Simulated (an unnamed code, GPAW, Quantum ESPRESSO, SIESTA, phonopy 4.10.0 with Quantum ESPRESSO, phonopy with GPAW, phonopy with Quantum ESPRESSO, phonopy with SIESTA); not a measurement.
# MgO (Periclase): zone-centre modes from displaced atoms

Wanted: relaxed cell and Γ modes of MgO (Periclase), from more than one program.

Main program and level: Quantum ESPRESSO 7.5; DFT LDA, scalar-relativistic, plane waves, JTH PAW pseudopotentials (first level).

The database entry behind the starting cell differs from later determinations by our own check (about 0.1 % long), so it need not match the best structure at ambient conditions.

### 1. The structure

The structure is cubic, space group Fm-3m (No. 225). Conventional cell: a = 4.217 Å, b = 4.217 Å, c = 4.217 Å, α = 90.00°, β = 90.00°, γ = 90.00°. Mg has 6 O at 2.11 Å nearest. O has 6 Mg at 2.11 Å nearest. Farther neighbours and most contacts between anions are not listed.

As a file:

```cif
data_structure
_symmetry_space_group_name_H-M 'Fm-3m'
_symmetry_Int_Tables_number 225
_cell_length_a 4.2170
_cell_length_b 4.2170
_cell_length_c 4.2170
_cell_angle_alpha 90.000
_cell_angle_beta 90.000
_cell_angle_gamma 90.000
_cell_volume 74.99
loop_
_atom_site_label
_atom_site_type_symbol
_atom_site_symmetry_multiplicity
_atom_site_Wyckoff_symbol
_atom_site_fract_x
_atom_site_fract_y
_atom_site_fract_z
_atom_site_occupancy
Mg1 Mg 4 a 0.00000 0.00000 0.00000 1
O1 O 4 b 0.50000 0.00000 0.00000 1
```

### 2. A first look

A cheap run with smearing and empty bands tells whether the crystal has a gap, which sets the smearing width and the k meshes later on.

This step: DFT LDA, scalar-relativistic, plane waves, PAW; PAW set soft_1 (unnamed code).

Contents of input.yaml:

```yaml
crystal:
  lattice:
    - [0.0, 2.1085, 2.1085]
    - [2.1085, 0.0, 2.1085]
    - [2.1085, 2.1085, 0.0]
  atoms:
    - { symbol: Mg, position: [0.0, 0.0, 0.0] }
    - { symbol: O, position: [0.5, 0.5, 0.5] }
kpoints:
  mp_grid: { grid: [8, 8, 8] }
hamiltonian:
  xc: lda
  pseudopotentials: { kind: paw, paw: { folder: soft_1 }, xc_functional: pbe }
scf:
  occupations: { method: gaussian, width: 0.1 }
output:
  forces: true
  stress: true
  eigenvalues: true
```

Launch:

```bash
$ dft run input.yaml --threads 4 --pin off --max-ram 9216MiB --backend cpu --events-out ev --progress --plain --runs-dir out
```

Numbers of over 12 decimals in the logs are rounded to 6 here.

Output:

```text
Engine: dft, x86_64-unknown-linux-gnu
Pseudopotentials: kind: paw
Pseudopotential: Mg, paw, valence charge 10, recommended cutoff 420 eV (normal), soft_1/Mg.paw
Pseudopotential: O, paw, valence charge 6, recommended cutoff 420 eV (normal), soft_1/O.paw
Functional definition: SPW92
  exchange = slater_x
  correlation = pw_c
Crystal: 2 atoms, lattice volume = 18.748 Å³
Basis set: ecut = 420 eV, 339 PW (Γ)
Bands: 12, of which v1, the nominal top of the filled ones, is band 8 counted from 1 (7 counted from 0)
Symmetry: 48 space group operations
Space group: Fm-3m (ITA 225), of the structure as read, at distance tolerance 2.7e-5 Å
k-points: 29 of 512
Non-local potential: Mg, projectors of the file, l = 0: 3, l = 1: 2, l = 2: 1
Non-local potential: O, projectors of the file, l = 0: 2, l = 1: 2, l = 2: 1
PAW form: soft (Blöchl's): semilocal exchange-correlation on the pseudo side does not see the compensation charge
[...]
E_ewald      = -1287.856876
  E_core_change = 0.247401  (= ΣΔE_core)
  E_smearing   = -0.000000  (= −TS)
  E_closure    = -0.000000  (closes the sum)
  Σ components = -2460.046980   (vs F -2460.046980, Δ=0.00e0)
--- Forces (eV/Å), atoms counted from 1 ---
  atom   1  Mg    -0.00000000    -0.00000000     0.00000000
  atom   2  O      0.00000000    -0.00000000    -0.00000000
  max |Σ_I F_I| component: 1.63e-29 eV/Å
--- Stress (GPa, compression-positive) ---
       -6.402020      -0.000000      -0.000000
       -0.000000      -6.402020       0.000000
        0.000000       0.000000      -6.402020
  P = ⅓ Tr σ = -6.4020 GPa (-64.020 kbar)
--- Band table (eV; the first three rows and the last of 29) ---
  k-point 0: bands = [... 4 lower, -9.3412, 7.6386, 7.6386, 7.6386, 12.2664, 23.1602, 23.1602, 23.1602]
  k-point 1: bands = [... 4 lower, -9.1666, 6.6767, 7.5350, 7.5350, 13.1720, 21.5082, 23.5109, 23.5109]
  k-point 2: bands = [... 4 lower, -8.7126, 4.9585, 7.2971, 7.2971, 14.5907, 19.9772, 23.9820, 23.9820]
  k-point 28: bands = [... 4 lower, -7.6673, 4.6660, 4.6660, 5.8443, 19.0725, 19.0725, 19.4721, 22.8527]
[key lines of the parts left out:]
SCF converged after 6 iterations
Free energy (F): -2460.046980 eV
Fermi energy:    9.953710 eV
```

It took 2.2 s on 4 threads of Intel Xeon at 2.50GHz (Skylake/Cascade Lake), shared host; peak memory 0.26 GiB; 1.7 s of CPU time.

Worked out from the results:

| Property | Result |
| --- | --- |
| pressure | -6.402 GPa |
| gap on the k-mesh | 4.628 eV |
| volume per atom | 9.374 Å³ |

A gap of 4.6 eV opens on this mesh, so the crystal is taken as an insulator; the start stands at -6.4 GPa.

### 3. Relaxing the cell, Quantum ESPRESSO LDA

A level has its own equilibrium cell, which is sought here; levels that aren't relaxed below take the first one's cell. Plane waves with JTH PAW potentials: the basis doesn't move with the atoms and converges with the cutoff.

This step: DFT LDA, scalar-relativistic, plane waves, JTH PAW pseudopotentials (Quantum ESPRESSO 7.5).

Contents of relax.py:

```python
import os
import numpy as np
from ase.io import read, write
from ase.calculators.espresso import Espresso, EspressoProfile
from ase.constraints import FixSymmetry
from ase.optimize import BFGS
from ase.filters import FrechetCellFilter

def calculator(label):
    return Espresso(profile=EspressoProfile(command='mpirun -n 4 pw.x -nk 4', pseudo_dir=os.path.abspath('pseudo')), directory=label,
                    pseudopotentials={'Mg': 'Mg.upf', 'O': 'O.upf'}, kpts=(8, 8, 8),
                    input_data=dict(ecutwfc=68.0, ecutrho=340.0, occupations='smearing', smearing='gaussian', degauss=0.002, conv_thr=1e-10,
                                    mixing_beta=0.7, electron_maxstep=200, tprnfor=True, tstress=True))

atoms = read('POSCAR')
atoms.set_constraint(FixSymmetry(atoms, symprec=1e-3))
atoms.calc = calculator('relax')
opt = BFGS(FrechetCellFilter(atoms), trajectory='relax.traj')
if not opt.run(fmax=0.002, steps=80):
    raise RuntimeError('relaxation not converged')
print('cell', atoms.cell.cellpar().round(4), 'volume per atom', round(atoms.get_volume() / len(atoms), 4))
```

Contents of POSCAR:

```
Mg O 
 1.0000000000000000
     0.0000000000000000    2.1084999999999998    2.1084999999999998
     2.1084999999999998    0.0000000000000000    2.1084999999999998
     2.1084999999999998    2.1084999999999998    0.0000000000000000
 Mg  O  
   1   1
Direct
  0.0000000000000000  0.0000000000000000 -0.0000000000000000
  0.5000000000000000  0.5000000000000000  0.5000000000000000
```

Launch:

```bash
$ python relax.py
```

Output:

```text
[clock times left out]
Step          Energy          fmax
BFGS:    0    -2459.158639        0.343340
BFGS:    1    -2459.162974        0.276549
BFGS:    2    -2459.170356        0.012448
BFGS:    3    -2459.170403        0.000398
cell [ 2.9458  2.9458  2.9458 60.     60.     60.    ] volume per atom 9.0379
```

Step by step:

```
step  energy less that of the first step (eV)  volume (Å³)
   1                                   0.0000        18.75
   2                                  -0.0043        18.61
   3                                  -0.0117        18.05
   4                                  -0.0118        18.08
```

```
conventional cell, symmetrised  before  after  change
                         a (Å)   4.217  4.166  -1.2 %
                         b (Å)   4.217  4.166  -1.2 %
                         c (Å)   4.217  4.166  -1.2 %
              volume (Å³/atom)    9.37   9.04  -3.6 %
```

The relaxed structure:

```
Mg O
1.0
     0.00000    2.08300    2.08300
     2.08300    0.00000    2.08300
     2.08300    2.08300    0.00000
Mg O
1 1
Direct
  0.00000 0.00000 0.00000
  0.50000 0.50000 0.50000
```

Worked out from the results:

- volume per atom: 9.038 Å³

The cutoff is raised for this step, since the stress converges more slowly than the forces and a low one would shrink the cell.

### 4. Displaced cells, Quantum ESPRESSO LDA (own cell)

At the zone centre all cells move alike, so single atoms of the unit cell are moved, by 0.02 Å along the few directions that symmetry leaves unlike.

Contents of forces.py:

```python
import os
import numpy as np
from ase.io import read, write
from ase.calculators.espresso import Espresso, EspressoProfile
from glob import glob

def calculator(label):
    return Espresso(profile=EspressoProfile(command='mpirun -n 4 pw.x -nk 4', pseudo_dir=os.path.abspath('pseudo')), directory=label,
                    pseudopotentials={'Mg': 'Mg.upf', 'O': 'O.upf'}, kpts=(8, 8, 8),
                    input_data=dict(ecutwfc=50.0, ecutrho=250.0, occupations='smearing', smearing='gaussian', degauss=0.002, conv_thr=1e-10,
                                    mixing_beta=0.7, electron_maxstep=200, tprnfor=True, tstress=False))

forces = []
for name in sorted(glob('POSCAR-*')):
    atoms = read(name, format='vasp')
    atoms.calc = calculator(name.replace('POSCAR', 'disp'))
    forces.append(atoms.get_forces())
    print(name, 'energy', round(atoms.get_potential_energy(), 6), 'eV  largest force', round(float(abs(forces[-1]).max()), 5), 'eV/A', flush=True)
np.save('forces.npy', np.array(forces))
```

Contents of POSCAR:

```
Mg O 
 1.0000000000000000
     0.0000000000000000    2.0829962999999982    2.0829962999999996
     2.0829963000000005    0.0000000000000000    2.0829963000000000
     2.0829963000000005    2.0829962999999987    0.0000000000000000
 Mg  O  
   1   1
Direct
  0.0000000000000000  0.0000000000000000  0.0000000000000000
  0.5000000000000000  0.4999999999999999  0.5000000000000001
```

Contents of displace.py:

```python
import phonopy
from phonopy.interface.calculator import read_crystal_structure, write_supercells_with_displacements

cell, info = read_crystal_structure('POSCAR', interface_mode='vasp')
ph = phonopy.Phonopy(cell, supercell_matrix=[1, 1, 1], primitive_matrix='P')
ph.generate_displacements(distance=0.02)
write_supercells_with_displacements('vasp', ph.supercell, ph.supercells_with_displacements)
ph.save('phonopy_disp.yaml')
print(len(ph.supercells_with_displacements), 'displaced supercells of', len(ph.supercell), 'atoms')
```

Launch:

```bash
$ python displace.py
$ python forces.py
```

Output:

```text
POSCAR-001 energy -2459.141558 eV  largest force 0.08511 eV/A
POSCAR-002 energy -2459.141558 eV  largest force 0.08511 eV/A
```

The largest force component is 0.085 eV/Å. The forces are taken at 50 Ry, well under the cutoff of the relaxation, so they carry a larger basis error.

### 5. Force constants by phonopy, Quantum ESPRESSO LDA (own cell)

Forces over shifts give the constants, symmetry fills in the rest, and the drift of the forces is removed so that the acoustic modes vanish at Γ.

Contents of phonons.py:

```python
import numpy as np
import phonopy

ph = phonopy.load('phonopy_disp.yaml', produce_fc=False, is_nac=False)
f = np.load('forces.npy')
ph.forces = f - f.mean(axis=1, keepdims=True)
ph.produce_force_constants()
ph.symmetrize_force_constants()
ph.run_qpoints([[0, 0, 0]])
print('THz', np.round(ph.qpoints.frequencies[0], 3))
ph.set_irreps([0, 0, 0], degeneracy_tolerance=0.05)
ph.show_irreps()
```

Launch:

```bash
$ python phonons.py
```

Output:

```text
THz [-0.     0.     0.    12.347 12.347 12.347]

-------------------------------
  Irreducible representations
-------------------------------
q-point: [0. 0. 0.]
Point group: m-3m
Point group at q-point: m-3m

Original rotation matrices:

     1         2         3         4         5         6
 --------  --------  --------  --------  --------  --------
  1  0  0  -1  0  0   1  1  1  -1 -1 -1   0  1  0   0 -1  0
  0  1  0   0 -1  0   0  0 -1   0  0  1   1  0  0  -1  0  0
  0  0  1   0  0 -1  -1  0  0   1  0  0  -1 -1 -1   1  1  1

     7         8         9        10        11        12
 --------  --------  --------  --------  --------  --------
  0  0 -1   0  0  1  -1 -1 -1   1  1  1   0 -1  0   0  1  0
  1  1  1  -1 -1 -1   0  0  1   0  0 -1  -1  0  0   1  0  0
  0 -1  0   0  1  0   0  1  0   0 -1  0   0  0 -1   0  0  1

    13        14        15        16        17        18
 --------  --------  --------  --------  --------  --------
  0  0  1   0  0 -1  -1  0  0   1  0  0   0  0  1   0  0 -1
 -1 -1 -1   1  1  1   0 -1  0   0  1  0   1  0  0  -1  0  0
  1  0  0  -1  0  0   1  1  1  -1 -1 -1   0  1  0   0 -1  0

    19        20        21        22        23        24
 --------  --------  --------  --------  --------  --------
 -1  0  0   1  0  0  -1 -1 -1   1  1  1   0 -1  0   0  1  0
  1  1  1  -1 -1 -1   0  1  0   0 -1  0   0  0 -1   0  0  1
  0  0 -1   0  0  1   1  0  0  -1  0  0   1  1  1  -1 -1 -1

    25        26        27        28        29        30
 --------  --------  --------  --------  --------  --------
  0  1  0   0 -1  0   0  0 -1   0  0  1   1  0  0  -1  0  0
 -1 -1 -1   1  1  1   0 -1  0   0  1  0   0  0  1   0  0 -1
  0  0  1   0  0 -1  -1  0  0   1  0  0  -1 -1 -1   1  1  1

    31        32        33        34        35        36
 --------  --------  --------  --------  --------  --------
  1  1  1  -1 -1 -1   0  1  0   0 -1  0   0  0 -1   0  0  1
[...]
37        38        39        40        41        42
 --------  --------  --------  --------  --------  --------
[...]
43        44        45        46        47        48
 --------  --------  --------  --------  --------  --------
[...]
Transformation matrix:

 0.000  0.500  0.500
 0.500  0.000  0.500
 0.500  0.500  0.000

Rotation matrices after transformation matrix:

     E         i        C4        S4       C4^2       sgh
 --------  --------  --------  --------  --------  --------
[...]
C4        S4       C4^2       sgh       C2        sgd
 --------  --------  --------  --------  --------  --------
[...]
C4^2       sgh       C2        sgd       C3        S6
 --------  --------  --------  --------  --------  --------
[...]
C2        sgd       C3        S6        C4        S4
 --------  --------  --------  --------  --------  --------
[...]
C3        S6        C2        sgd       C3        S6
 --------  --------  --------  --------  --------  --------
[...]
C4        S4        C3        S6        C4        S4
 --------  --------  --------  --------  --------  --------
[...]
0  1  0   0 -1  0   0  0  1   0  0 -1   0  0  1   0  0 -1
  1  0  0  -1  0  0   1  0  0  -1  0  0   0 -1  0   0  1  0

    C3        S6        C2        sgd       C3        S6
 --------  --------  --------  --------  --------  --------
  0 -1  0   0  1  0  -1  0  0   1  0  0   0 -1  0   0  1  0
  0  0  1   0  0 -1   0  0  1   0  0 -1   0  0 -1   0  0  1
 -1  0  0   1  0  0   0  1  0   0 -1  0   1  0  0  -1  0  0

    C2        sgd       C3        S6        C4        S4
 --------  --------  --------  --------  --------  --------
 -1  0  0   1  0  0   0  1  0   0 -1  0   1  0  0  -1  0  0
  0  0 -1   0  0  1   0  0 -1   0  0  1   0  0 -1   0  0  1
  0 -1  0   0  1  0  -1  0  0   1  0  0   0  1  0   0 -1  0

Character table:

  1 (   0.000): T1u
    ( 3,   0.0) ( 3, 180.0) ( 1,   0.0) ( 1, 180.0) ( 1, 180.0) ( 1,   0.0)
    ( 1,   0.0) ( 1, 180.0) ( 1, 180.0) ( 1,   0.0) ( 1, 180.0) ( 1,   0.0)
    ( 1, 180.0) ( 1,   0.0) ( 1, 180.0) ( 1,   0.0) ( 0,   0.0) ( 0,   0.0)
    ( 1, 180.0) ( 1,   0.0) ( 0,   0.0) ( 0,   0.0) ( 1,   0.0) ( 1, 180.0)
    ( 0,   0.0) ( 0,   0.0) ( 1, 180.0) ( 1,   0.0) ( 0,   0.0) ( 0,   0.0)
    ( 1,   0.0) ( 1, 180.0) ( 0,   0.0) ( 0,   0.0) ( 1,   0.0) ( 1, 180.0)
    ( 0,   0.0) ( 0,   0.0) ( 1, 180.0) ( 1,   0.0) ( 0,   0.0) ( 0,   0.0)
    ( 1, 180.0) ( 1,   0.0) ( 0,   0.0) ( 0,   0.0) ( 1,   0.0) ( 1, 180.0)

  4 (  12.347): T1u
    ( 3,   0.0) ( 3, 180.0) ( 1,   0.0) ( 1, 180.0) ( 1, 180.0) ( 1,   0.0)
    ( 1,   0.0) ( 1, 180.0) ( 1, 180.0) ( 1,   0.0) ( 1, 180.0) ( 1,   0.0)
    ( 1, 180.0) ( 1,   0.0) ( 1, 180.0) ( 1,   0.0) ( 0,   0.0) ( 0,   0.0)
    ( 1, 180.0) ( 1,   0.0) ( 0,   0.0) ( 0,   0.0) ( 1,   0.0) ( 1, 180.0)
    ( 0,   0.0) ( 0,   0.0) ( 1, 180.0) ( 1,   0.0) ( 0,   0.0) ( 0,   0.0)
    ( 1,   0.0) ( 1, 180.0) ( 0,   0.0) ( 0,   0.0) ( 1,   0.0) ( 1, 180.0)
    ( 0,   0.0) ( 0,   0.0) ( 1, 180.0) ( 1,   0.0) ( 0,   0.0) ( 0,   0.0)
    ( 1, 180.0) ( 1,   0.0) ( 0,   0.0) ( 0,   0.0) ( 1,   0.0) ( 1, 180.0)
```

Numbers from this step:

| Quantity | Value |
| --- | --- |
| highest optical zone-centre mode (no LO-TO term) | 411.8 cm⁻¹ |
| lowest optical zone-centre mode | 411.8 cm⁻¹ |

No LO-TO term; unit eigenvectors of the mass-weighted matrix. The modes at Γ (shares of kinetic energy by element, %):

```
mode  frequency (cm⁻¹)  symmetry  Mg %  O %
   1               0.0       T1u    60   40
   2               0.0       T1u    60   40
   3               0.0       T1u    60   40
   4             411.8       T1u    40   60
   5             411.8       T1u    40   60
   6             411.8       T1u    40   60
```

Displacements in mode 4 (411.8 cm⁻¹), the largest set to 1:
```
Mg1  0.00  0.00 -0.66
O2   0.00  0.00  1.00
```

The lowest optical mode at Γ lies at 412 cm⁻¹.

### 6. The level's own cell, GPAW LDA

A level has its own equilibrium cell, which is sought here; levels that aren't relaxed below take the first one's cell. Plane waves don't move with the atoms and converge with the cutoff; the PAW setups add fixed atomic parts.

This step: DFT LDA, scalar-relativistic, plane waves, GPAW PAW setups (GPAW 26.7.0).

Contents of relax.py:

```python
import os
import numpy as np
from ase.io import read, write
from gpaw import GPAW, PW, FermiDirac
from ase.constraints import FixSymmetry
from ase.optimize import BFGS
from ase.filters import FrechetCellFilter

def calculator(label):
    return GPAW(mode=PW(850), xc='LDA', kpts={'size': (8, 8, 8), 'gamma': True}, occupations=FermiDirac(0.01),
                convergence={'forces': 1e-4, 'density': 1e-7}, maxiter=200, txt=label + '.txt')

atoms = read('POSCAR')
atoms.set_constraint(FixSymmetry(atoms, symprec=1e-3))
atoms.calc = calculator('relax')
opt = BFGS(FrechetCellFilter(atoms), trajectory='relax.traj')
if not opt.run(fmax=0.002, steps=80):
    raise RuntimeError('relaxation not converged')
print('cell', atoms.cell.cellpar().round(4), 'volume per atom', round(atoms.get_volume() / len(atoms), 4))
```

POSCAR is that of step 4.

Launch:

```bash
$ mpirun -n 4 gpaw python relax.py
```

Output:

```text
[clock times left out]
Step          Energy          fmax
BFGS:    0      -13.595738        0.015522
BFGS:    1      -13.595743        0.012315
BFGS:    2      -13.595767        0.000125
cell [ 2.9442  2.9442  2.9442 60.     60.     60.    ] volume per atom 9.0233
cell [ 2.9442  2.9442  2.9442 60.     60.     60.    ] volume per atom 9.0233
cell [ 2.9442  2.9442  2.9442 60.     60.     60.    ] volume per atom 9.0233
cell [ 2.9442  2.9442  2.9442 60.     60.     60.    ] volume per atom 9.0233
```

Little changed from the start: no atom moved by 0.005 Å and no cell edge by 0.1 %.

Numbers from this step:

```yaml
volume_per_atom: 9.023 Å³
```

Its volume is 0.2 % below that of the first level. The cutoff is raised for this step, since the stress converges more slowly than the forces and a low one would shrink the cell.

### 7. Displaced cells, GPAW LDA (own cell)

Contents of forces.py:

```python
import os
import numpy as np
from ase.io import read, write
from gpaw import GPAW, PW, FermiDirac
from glob import glob
from ase.parallel import parprint, world

def calculator(label):
    return GPAW(mode=PW(650), xc='LDA', kpts={'size': (8, 8, 8), 'gamma': True}, occupations=FermiDirac(0.01),
                convergence={'forces': 1e-4, 'density': 1e-7}, maxiter=200, txt=label + '.txt')

forces = []
for name in sorted(glob('POSCAR-*')):
    atoms = read(name, format='vasp')
    atoms.calc = calculator(name.replace('POSCAR', 'disp'))
    forces.append(atoms.get_forces())
    parprint(name, 'energy', round(atoms.get_potential_energy(), 6), 'eV  largest force', round(float(abs(forces[-1]).max()), 5), 'eV/A', flush=True)
if world.rank == 0:
    np.save('forces.npy', np.array(forces))
```

Contents of POSCAR:

```
Mg O 
 1.0000000000000000
     0.0000000000000000    2.0818788999999995    2.0818788999999991
     2.0818788999999995    0.0000000000000000    2.0818788999999995
     2.0818788999999995    2.0818788999999995    0.0000000000000000
 Mg  O  
   1   1
Direct
  0.0000000000000000  0.0000000000000000 -0.0000000000000000
  0.5000000000000000  0.5000000000000000  0.5000000000000000
```

displace.py is that of step 4.

Launch:

```bash
$ python displace.py
$ mpirun -n 4 gpaw python forces.py
```

Output:

```text
POSCAR-001 energy -13.558712 eV  largest force 0.0833 eV/A
POSCAR-002 energy -13.558712 eV  largest force 0.08331 eV/A
```

Numbers from this step:

* net force left over, by displaced cell: 0, 1.00e-5 eV/Å

The largest force component is 0.083 eV/Å. The forces are taken at 650 eV, well under the cutoff of the relaxation, so they carry a larger basis error.

(Continued in part 2 of 2.)

[Host names and launcher messages were left out of these logs when they were recorded.]

[Logs are printed without paths, hosts, clocks, repeated set-up lines and the standing remarks that a program may print on its own settings, such as how far it seeks lower states.]

[Hosts, paths, dates, database ids (printed as entryN), source tags and the programs' standing remarks are cut or masked in the printed files.]
